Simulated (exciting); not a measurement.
Two BSE runs for the S K edge of K2S, space group Fm-3m. Run A: exciting, all-electron LAPW+lo, PBEsol, exchange and screened direct term (singlet BSE), 3×3×3 shifted k points, 45 conduction bands, |G+q| up to 3 bohr⁻¹, full RPA screening with nempty = 75, Lorentzian half width 0.45 eV. Run B has a fault in its input.

Energy from the Kohn–Sham onset, core level to the lowest empty state found on the meshes used; one zero for both, scaled to A's maximum:

```
E (eV)     A     B
  -6.0  0.01  0.02
  -5.5  0.02  0.02
  -5.0  0.02  0.03
  -4.5  0.02  0.03
  -4.0  0.03  0.04
  -3.5  0.03  0.06
  -3.0  0.04  0.07
  -2.5  0.05  0.11
  -2.0  0.07  0.17
  -1.5  0.11  0.32
  -1.0  0.20  0.77
  -0.5  0.44  1.72
   0.0  0.95  1.13
   0.5  0.79  0.69
   1.0  0.55  0.68
   1.5  0.62  1.03
   2.0  0.94  0.86
   2.5  0.80  0.65
   3.0  0.65  0.60
   3.5  0.65  0.66
   4.0  0.73  0.71
   4.5  0.81  0.74
   5.0  0.89  0.65
   5.5  0.84  0.50
   6.0  0.62  0.35
   6.5  0.40  0.24
   7.0  0.29  0.20
   7.5  0.25  0.21
   8.0  0.28  0.23
   8.5  0.28  0.24
   9.0  0.28  0.22
   9.5  0.25  0.22
  10.0  0.26  0.25
  10.5  0.34  0.29
  11.0  0.31  0.24
  11.5  0.24  0.19
  12.0  0.22  0.20
  12.5  0.23  0.20
  13.0  0.22  0.20
  13.5  0.23  0.22
  14.0  0.24  0.22
  14.5  0.25  0.24
  15.0  0.27  0.28
  15.5  0.34  0.35
  16.0  0.39  0.35
  16.5  0.38  0.33
  17.0  0.37  0.33
  17.5  0.42  0.37
  18.0  0.42  0.31
  18.5  0.32  0.23
  19.0  0.25  0.18
  19.5  0.21  0.17
  20.0  0.21  0.18
  20.5  0.23  0.18
  21.0  0.23  0.19
  21.5  0.24  0.21
  22.0  0.25  0.19
  22.5  0.20  0.15
```

What most likely went wrong in run B?

Far too few empty states in the screening (empty states in the screening from 75 to 3). Against run A the r.m.s. difference is 49 %. The highest maximum lies at -0.5 eV (1.75), against 0.1 eV (1.00). The first bright state moves from -0.17 to -0.58 eV. Too few states underscreen, so the attraction is too strong. Other settings could leave a like mark; this is the change that was made.

Wall times in the study that this comes from, which may hold more runs than are used here (exciting, PBEsol, LAPW, K2S, 3 atoms, k-mesh 3×3×3), all on 4 MPI ranks of Arm Neoverse V2, shared host:

| run | empty bands | runs | wall time |
| --- | --- | --- | --- |
| SCF | – | 2 | 18 to 20 s each |
| core-level BSE | 45 | 1 | 10 min |
| core-level BSE, from stored matrix elements (altered settings) | 45 | 1 | 2.7 min |

Each time is that of one step. Some steps read the files of earlier runs, which need not all be listed here.

[Banner, clock and machine lines of the logs are left out without a mark of their own.]

[Logs are printed without paths, hosts, clocks, repeated set-up lines and the standing remarks that a program may print on its own settings, such as how far it seeks lower states.]

[Hosts, paths, dates, database ids (printed as entryN), source tags and the programs' standing remarks are cut or masked in the printed files.]
